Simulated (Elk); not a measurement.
# Electronic structure of magnetic TaCo2

Aim: the bands and densities of states of TaCo2 in the lowest state of several starts.

Method: PBE; all-electron APW+lo, Dirac cores, scalar-relativistic bands, in Elk 11.2.3 (patched build).

## Step 1: The structure

The structure is cubic, space group Fd-3m (No. 227). The conventional cell has a = 6.710 Å, b = 6.710 Å, c = 6.710 Å, α = 90.00°, β = 90.00°, γ = 90.00°. Nearest to Ta lie 12 Co at 2.78 Å and 4 Ta at 2.91 Å. Nearest to Co lie 6 Co at 2.37 Å and 6 Ta at 2.78 Å. Farther neighbours are not listed.

Coordinates:

```cif
data_structure
_symmetry_space_group_name_H-M 'Fd-3m:1'
_symmetry_Int_Tables_number 227
_cell_length_a 6.7100
_cell_length_b 6.7100
_cell_length_c 6.7100
_cell_angle_alpha 90.000
_cell_angle_beta 90.000
_cell_angle_gamma 90.000
_cell_volume 302.11
loop_
_atom_site_label
_atom_site_type_symbol
_atom_site_symmetry_multiplicity
_atom_site_Wyckoff_symbol
_atom_site_fract_x
_atom_site_fract_y
_atom_site_fract_z
_atom_site_occupancy
Ta1 Ta 8 b 0.00000 0.00000 0.50000 1
Co1 Co 16 c 0.12500 0.12500 0.12500 1
```

## Step 2: Ground-state run

Bands and densities of states are read from a converged potential, so the magnetic state comes first.

This is the lowest of the starts that converged (ferro ++++).

The last three numbers of an atom's line are a seed field in its sphere. It points against the wanted moment and shrinks by the factor reducebf each loop.

Input file elk.in:

```
tasks
  0
  33
  73

xctype
  20

rgkmax
  7.0

nempty
  8

swidth
  0.003

reducebf
  0.5

epsengy
  1e-05

maxscl
  100

lmaxi
  2

lmaxapw
  10

lmaxo
  8

spinpol
  .true.

sppath
  './'

avec
  0.00000000000 6.34003114812 6.34003114812
  6.34003114812 0.00000000000 6.34003114812
  6.34003114812 6.34003114812 0.00000000000

atoms
  2
  'Ta.in'
  2
  0.0000000000 0.0000000000 0.0000000000   0.000000 0.000000 0.000000
  0.2500000000 0.2500000000 0.2500000000   0.000000 0.000000 0.000000
  'Co.in'
  4
  0.6250000000 0.6250000000 0.6250000000   0.000000 0.000000 -0.150000
  0.1250000000 0.6250000000 0.6250000000   0.000000 0.000000 -0.150000
  0.6250000000 0.6250000000 0.1250000000   0.000000 0.000000 -0.150000
  0.6250000000 0.1250000000 0.6250000000   0.000000 0.000000 -0.150000

ngridk
  6 6 6

plot3d
  0 0 0
  1 0 0
  0 1 0
  0 0 1
  24 24 24
```

The run is started by

```bash
> OMP_NUM_THREADS=4 elk
```

Numbers of over 12 decimals in the logs are rounded to 6 here.

The program printed:

```text
Warning(init1): few empty states an atom for a second variation :    8.000000000
 they are its basis, with spin, DFT+U, afieldc (12 by default), in Hartree-Fock and RDMFT; 30 and more for pressures
Warning(gndstate): core states of species 2 leak from the muffin-tin :   0.1220792907E-02

--- INFO.OUT ---
┌─────────────────────────┐
│ Elk code version 11.2.3 │
└─────────────────────────┘

All units are atomic (Hartree, Bohr, etc.)

┌─────────────────────────────────────────────────┐
│ Ground-state run starting from atomic densities │
└─────────────────────────────────────────────────┘

Lattice vectors :
   0.000000000       6.340031148       6.340031148
   6.340031148       0.000000000       6.340031148
   6.340031148       6.340031148       0.000000000

Species : 1 (Ta)
 parameters loaded from : Ta.in
 name : tantalum
 nuclear charge    :   -73.00000000
 electronic charge :    73.00000000
 atomic mass :    329847.8435
 muffin-tin radius :    2.720314018
 number of radial points in muffin-tin :   1393
 inner part over the whole radius :   0.9888570425E-02
 number on inner part of muffin-tin    :    998
 approximate nuclear radius :   0.1005189763E-03
 number of mesh points to nuclear radius :    520
 atomic positions (lattice), magnetic fields (Cartesian) :
  1 :   0.37500000  0.37500000  0.37500000    0.00000000  0.00000000  0.00000000
  2 :  -0.37500000 -0.37500000 -0.37500000    0.00000000  0.00000000  0.00000000

Species : 2 (Co)
 parameters loaded from : Co.in
 name : cobalt
 nuclear charge    :   -27.00000000
 electronic charge :    27.00000000
 atomic mass :    107428.6517
 muffin-tin radius :    2.216539509
 number of radial points in muffin-tin :    993
 inner part over the whole radius :   0.9918252881E-02
 number on inner part of muffin-tin    :    699
 approximate nuclear radius :   0.7243775530E-04
 number of mesh points to nuclear radius :    335
 atomic positions (lattice), magnetic fields (Cartesian) :
  1 :   0.00000000  0.00000000  0.00000000    0.00000000  0.00000000 -0.15000000
  2 :   0.50000000  0.00000000  0.00000000    0.00000000  0.00000000 -0.15000000
  3 :   0.00000000  0.00000000  0.50000000    0.00000000  0.00000000 -0.15000000
  4 :   0.00000000  0.50000000  0.00000000    0.00000000  0.00000000 -0.15000000

Total number of atoms per unit cell :    6
Total muffin-tin volume :    351.1089675
 ratio of muffin-tin to unit cell volume :   0.6888707607

Spin treatment :
 spin-polarised
 global magnetic field (Cartesian) :    0.000000000       0.000000000       0.000000000
 collinear magnetisation in z-direction

Number of Bravais lattice symmetries :   48
Number of crystal symmetries         :   48
Crystal has inversion symmetry
Real symmetric eigensolver will be used

k-point grid :      6     6     6
k-point offset :    0.000000000       0.000000000       0.000000000
k-point set is reduced with full crystal symmetry group
Total number of k-points :       16

Muffin-tin radius times maximum |G+k| :    7.000000000
 using average radius
Maximum |G+k| for APW functions       :    2.935669814
Maximum (1/2)|G+k|²                   :    4.309078628
Maximum |G| for potential and density :    12.00000000
Constant for pseudocharge density :    8
 order of it for each species :   15  15
 order of it for pair densities of each species (exact exchange by exxq0 0: 17) :   13   8
Radial integration step length :    1

G-vector grid sizes :     35    35    35
Number of G-vectors :    14841

Maximum angular momentum used for
 APW functions            :   10
 outer part of muffin-tin :    8
 inner part of muffin-tin :    2

Number of empty states         :     48
Total number of valence states :    212
Total number of core states    :    140

Third-order local-orbitals added for an l without core states : T
Total number of local-orbitals :    156

Exchange-correlation functional :     20     0     0
 Perdew-Burke-Ernzerhof, Phys. Rev. Lett. 77, 3865 (1996)
 gradient requirement :    1
 generalised gradient approximation (GGA)

Smearing type :    3
 Fermi-Dirac
Smearing width :   0.3000000000E-02
Effective electronic temperature (K) :    947.3250744

Mixing type :    3
 Broyden mixing, J. Phys. A: Math. Gen. 17, L317 (1984)

Kohn-Sham potential initialised from atomic data

┌──────────────────────────────┐
│ Self-consistent loop started │
└──────────────────────────────┘

┌─────────────────┐
│ Loop number : 1 │
└─────────────────┘

Energies :
 Fermi                       :     0.270693
 sum of occupied eigenvalues :     -22341.101045095
 electron kinetic            :      40734.201171487
 core electron kinetic       :      39022.977508232
 Coulomb                     :     -76686.385528488
 Coulomb potential           :     -61944.932807606
 nuclear-nuclear             :     -4028.9581158902
 electron-nuclear            :     -83483.587629356
 Hartree                     :      10826.160216758
 Madelung                    :     -45713.919124685
 xc potential                :     -1130.0739877701
 xc effective B-field        :    -0.142244
 external B-field            :      0.000000
 exchange                    :     -860.43823334322
 correlation                 :     -13.983616326218
 electron entropic           :    -0.54501171514582E-02
 total energy                :     -36826.611656787
 (external B-field energy excluded from total)

Density of states at Fermi energy :    185.2696170
 (states/Hartree/unit cell)

Estimated indirect band gap :   0.1208167984E-03
 from k-point 4 to k-point 5
Estimated direct band gap   :   0.2905349099E-02
 at k-point 10

Charges :
 core                        :    140.0000000
 valence                     :    114.0000000
 interstitial                :    6.997860084
 muffin-tins (core leakage)
  species : 1 (Ta)
   atom 1                    :    70.48674080     (  0.2738695315E-07)
   atom 2                    :    70.48674080     (  0.2738695315E-07)
  species : 2 (Co)
   atom 1                    :    26.50716458     (  0.1266900579E-02)
   atom 2                    :    26.50716458     (  0.1266900579E-02)
   atom 3                    :    26.50716458     (  0.1266900579E-02)
   atom 4                    :    26.50716458     (  0.1266900579E-02)
 total in muffin-tins        :    247.0021399
 total calculated charge     :    253.9946841
 total charge                :    254.0000000
 error                       :   0.5315879448E-02

Moments :
 interstitial                :  -0.2940033294
 muffin-tins
  species : 1 (Ta)
   atom 1                    :  -0.2344517446
   atom 2                    :  -0.2344517446
  species : 2 (Co)
   atom 1                    :    1.255512592
   atom 2                    :    1.255512592
   atom 3                    :    1.255512592
   atom 4                    :    1.255512592
 total in muffin-tins        :    4.553146878
 total moment                :    4.259143548

[... earlier loops left out ...]

┌──────────────────┐
│ Loop number : 29 │
└──────────────────┘

Energies :
 Fermi                       :     0.402362
 sum of occupied eigenvalues :     -22321.569228636
 electron kinetic            :      40740.669412857
 core electron kinetic       :      39023.121984858
 Coulomb                     :     -76692.775459756
 Coulomb potential           :     -61921.070568498
 nuclear-nuclear             :     -4028.9581158902
 electron-nuclear            :     -83521.033095108
 Hartree                     :      10857.215751243
 Madelung                    :     -45732.240175507
 xc potential                :     -1141.1632847303
 xc effective B-field        :    -0.47891455874382E-02
 external B-field            :      0.000000
 exchange                    :     -860.03748230889
 correlation                 :     -13.995451468592
 electron entropic           :    -0.72594681345725E-02
 total energy                :     -36826.146240145
 (external B-field energy excluded from total)

Density of states at Fermi energy :    248.3603422
 (states/Hartree/unit cell)

Estimated indirect band gap :   0.1514966217E-03
 from k-point 15 to k-point 12
Estimated direct band gap   :   0.8982443608E-03
 at k-point 15

Charges :
 core                        :    140.0000000
 valence                     :    114.0000000
 interstitial                :    6.977459757
 muffin-tins (core leakage)
  species : 1 (Ta)
   atom 1                    :    71.55928885     ( -0.1038955588E-09)
   atom 2                    :    71.55928885     ( -0.1038955588E-09)
  species : 2 (Co)
   atom 1                    :    25.97599063     (  0.1220792907E-02)
   atom 2                    :    25.97599063     (  0.1220792907E-02)
   atom 3                    :    25.97599063     (  0.1220792907E-02)
   atom 4                    :    25.97599063     (  0.1220792907E-02)
 total in muffin-tins        :    247.0225402
 total calculated charge     :    253.9949818
 total charge                :    254.0000000
 error                       :   0.5018160208E-02

Moments :
 interstitial                :  -0.1094869738E-01
 muffin-tins
  species : 1 (Ta)
   atom 1                    :  -0.3270748373E-01
   atom 2                    :  -0.3270748373E-01
  species : 2 (Co)
   atom 1                    :   0.2337702996
   atom 2                    :   0.2337702996
   atom 3                    :   0.2337702996
   atom 4                    :   0.2337702996
 total in muffin-tins        :   0.8696662310
 total moment                :   0.8587175336

┌──────────────────────────────┐
│ Self-consistent loop stopped │
└──────────────────────────────┘

Warning : core states of species 2 leak from the muffin-tin :   0.1220792907E-02

Wrote STATE.OUT
```

It took 9 min on 4 threads of Arm Neoverse V1, shared host; peak memory 0.83 GiB.

Spin moment in the muffin-tin sphere by atom:

```tsv
atom	spin moment in the muffin-tin sphere (μB)
Ta1	-0.033
Ta2	-0.033
Co3	0.234
Co4	0.234
Co5	0.234
Co6	0.234
```

Read from the output:

* density of states at the Fermi level: 9.127 states/eV/cell
* moment between the spheres: -0.01095 μB
* magnetization: 0.8587 μB
* final state: ferromagnetic

## Step 3: Bands and density of states

The potential is kept. Point names follow a standard table for this cell's lattice and can differ from other conventions. The density of states is interpolated from the levels on the mesh (so its value at the Fermi level can differ from the smeared one of the ground-state run), and the bands are solved anew along a path of special points.

Input file elk.in:

```
tasks
  10
  20
  15

xctype
  20

rgkmax
  7.0

nempty
  8

swidth
  0.003

reducebf
  0.5

epsengy
  1e-05

maxscl
  100

lmaxi
  2

lmaxapw
  10

lmaxo
  8

spinpol
  .true.

sppath
  './'

avec
  0.00000000000 6.34003114812 6.34003114812
  6.34003114812 0.00000000000 6.34003114812
  6.34003114812 6.34003114812 0.00000000000

atoms
  2
  'Ta.in'
  2
  0.0000000000 0.0000000000 0.0000000000   0.000000 0.000000 0.000000
  0.2500000000 0.2500000000 0.2500000000   0.000000 0.000000 0.000000
  'Co.in'
  4
  0.6250000000 0.6250000000 0.6250000000   0.000000 0.000000 -0.000150
  0.1250000000 0.6250000000 0.6250000000   0.000000 0.000000 -0.000150
  0.6250000000 0.6250000000 0.1250000000   0.000000 0.000000 -0.000150
  0.6250000000 0.1250000000 0.6250000000   0.000000 0.000000 -0.000150

ngridk
  6 6 6

wplot
  300 60 1
  -0.35000 0.25000

plot1d
  7 84
  0.00000000 0.00000000 0.00000000
  0.50000000 0.00000000 0.50000000
  0.62500000 0.25000000 0.62500000
  0.37500000 0.37500000 0.75000000
  0.00000000 0.00000000 0.00000000
  0.50000000 0.50000000 0.50000000
  0.50000000 0.25000000 0.75000000
```

The run is started by

```bash
> OMP_NUM_THREADS=4 elk
```

The program printed:

```text
┌─────────────────────────────────┐
│ Elk code version 11.2.3 started │
└─────────────────────────────────┘

Info(readinput): the functional depends on the density's gradient
 muffin-tin radial points multiplied by    2.00000
 (not where nrmtscf is given)

┌───────────────────┐
│ Current task : 10 │
└───────────────────┘
Info(checkmt): changed muffin-tin radius of species 1 (Ta) from   2.8000 to   2.7203
Info(checkmt): changed muffin-tin radius of species 2 (Co) from   2.4000 to   2.2165

Info(findsymcrys): atomic basis shift (lattice) :
  0.3750000000      0.3750000000      0.3750000000
See GEOMETRY.OUT for new atomic positions

Info(writedos):
 Total density of states written to TDOS.OUT

 Partial density of states written to PDOS_Sss_Aaaaa.OUT
 for all species and atoms

 Spin-quantisation axis :    0.000000000       0.000000000       1.000000000

 Eigenvalues of a random matrix symmetrised with the site
 symmetries in the Yₗₘ basis written to ELMIREP.OUT for all
 species and atoms. Degenerate eigenvalues correspond to
 irreducible representations of each site symmetry group

 Interstitial density of states written to IDOS.OUT

 Fermi energy is at zero in plots

 DOS units are states/Hartree/unit cell

┌───────────────────┐
│ Current task : 20 │
└───────────────────┘

Info(bandstr):
 Band structure plot written to BAND.OUT

 Fermi energy is at zero in plot

 Vertex location lines written to BANDLINES.OUT

┌───────────────────┐
│ Current task : 15 │
└───────────────────┘

Warning(init1): few empty states an atom for a second variation :    8.000000000
 they are its basis, with spin, DFT+U, afieldc (12 by default), in Hartree-Fock and RDMFT; 30 and more for pressures

Info(writelsj):
 muffin-tin L, S and J expectation values written to LSJ.OUT

┌──────────────────┐
│ Elk code stopped │
└──────────────────┘
```

Run time: 3 min. Hardware: 4 threads; peak memory 1.2 GiB.

The electronic bands at the labelled points (eV, zero at the Fermi level; # counts the bands kept):

```tsv
point	up #22	up #23	up #24	up #25	down #21	down #22	down #23	down #24
Γ	-0.79	-0.79	0.61	0.61	-0.53	-0.53	-0.53	0.82
halfway	-0.48	-0.48	-0.41	0.45	-0.50	-0.26	-0.26	-0.16
X	-0.71	-0.50	-0.50	0.75	-0.47	-0.47	-0.33	-0.33
0.57 of the way	-0.51	-0.38	-0.28	0.63	-0.42	-0.25	-0.21	-0.05
U	-0.35	-0.17	-0.13	0.49	-0.33	-0.11	-0.01	0.12
0.55 of the way	-0.26	-0.09	-0.03	0.54	-0.26	-0.03	0.14	0.16
K	-0.35	-0.17	-0.13	0.49	-0.33	-0.11	-0.01	0.12
0.47 of the way	-0.62	-0.27	0.16	0.49	-0.46	-0.38	-0.07	0.30
Γ	-0.79	-0.79	0.61	0.61	-0.53	-0.53	-0.53	0.82
0.47 of the way	-0.50	-0.36	-0.36	0.43	-0.55	-0.42	-0.20	-0.20
L	-0.27	-0.27	0.37	0.37	-0.31	-0.19	-0.19	0.39
0.46 of the way	-0.11	0.01	0.09	0.22	-0.30	0.10	0.18	0.23
W	-0.40	-0.08	-0.08	0.73	-0.16	-0.16	0.14	0.14
```

The density of states has structure finer than the step of the table below, so its rows give means over 0.5 eV, whole bins alone (the curve runs from -9.52 to 6.75 eV). Peaks (eV: height): up -2.78: 9.85, -1.03: 7.83, -0.60: 6.68, -0.16: 6.24; down -2.61: 11.1, -2.12: 7.15, -0.82: 7.45, 0.05: 6.50; Ta1 d up -2.56: 0.695, 0.54: 0.925, 1.20: 0.726, 3.86: 1.07; Ta1 d down -2.56: 0.870, 0.65: 0.862, 1.31: 0.694, 3.92: 1.10; Co3 d up -2.78: 1.82, -1.03: 1.69, -0.60: 1.45, -0.16: 1.12.

The density of states by energy, zero at the Fermi level; means over each step; values in states/eV/cell:

```tsv
energy (eV)	up	down	Ta1 d up	Ta1 d down	Co3 d up	Co3 d down
-9.0	0.0120	0.0105	0	0	0	0
-8.5	0.113	0.111	9.6e-5	8.5e-5	1.2e-4	1.1e-4
-8.0	0.192	0.190	5.0e-4	4.8e-4	3.7e-4	3.2e-4
-7.5	0.257	0.254	0.00156	0.00154	9.4e-4	8.4e-4
-7.0	0.395	0.385	0.00465	0.00453	0.00251	0.00216
-6.5	0.522	0.516	0.0110	0.0109	0.00565	0.00494
-6.0	0.517	0.517	0.0184	0.0191	0.00889	0.00760
-5.5	1.18	1.09	0.0725	0.0669	0.0441	0.0356
-5.0	1.84	1.46	0.131	0.113	0.148	0.0972
-4.5	2.75	2.87	0.228	0.243	0.282	0.266
-4.0	2.14	2.07	0.158	0.179	0.260	0.230
-3.5	2.29	2.32	0.0950	0.106	0.388	0.376
-3.0	7.07	4.78	0.335	0.250	1.27	0.810
-2.5	7.92	8.77	0.545	0.638	1.27	1.44
-2.0	4.17	5.40	0.215	0.280	0.621	0.817
-1.5	2.74	2.32	0.120	0.115	0.485	0.355
-1.0	5.59	4.55	0.210	0.203	1.16	0.905
-0.5	4.85	5.01	0.213	0.208	0.970	1.03
0.0	3.73	5.21	0.320	0.347	0.602	0.934
0.5	4.04	3.71	0.666	0.563	0.558	0.529
1.0	3.43	2.95	0.461	0.353	0.512	0.493
1.5	1.81	2.87	0.258	0.387	0.233	0.400
2.0	0.629	0.758	0.112	0.124	0.0577	0.0825
2.5	1.42	1.36	0.281	0.267	0.0992	0.101
3.0	1.27	1.23	0.319	0.296	0.0732	0.0773
3.5	2.02	2.06	0.686	0.677	0.0860	0.0943
4.0	2.12	2.20	0.740	0.764	0.0841	0.0936
4.5	0.996	0.992	0.302	0.297	0.0404	0.0434
5.0	0.923	0.952	0.272	0.279	0.0315	0.0346
5.5	0.767	0.738	0.206	0.199	0.0266	0.0267
6.0	1.27	1.26	0.300	0.286	0.0459	0.0477
```

## Step 4: What came out

* state: ferromagnetic
* largest moment: 0.234 μB

What this shows: Right at the Fermi level (the table gives means over its steps) the density of states is 3.3 states/eV a cell for spin up and 6.5 for spin down. Within the window shown, the centres of the Co3 d states of the two spins lie 0.22 eV apart, a rough measure of the splitting of the spins. The state is the lowest of the starts that converged. These are Kohn–Sham levels without spin–orbit coupling.

[Logs and program files are shortened in this print: banners, set-up blocks, solver, clock and traceback lines can be left out without a mark of their own.]

[Logs are printed without paths, hosts, clocks, repeated set-up lines and the standing remarks that a program may print on its own settings, such as how far it seeks lower states.]

[Hosts, paths, dates, database ids (printed as entryN), source tags and the programs' standing remarks are cut or masked in the printed files.]

[Where a cell is said to come from a database of computed structures, the database is the Materials Project.]
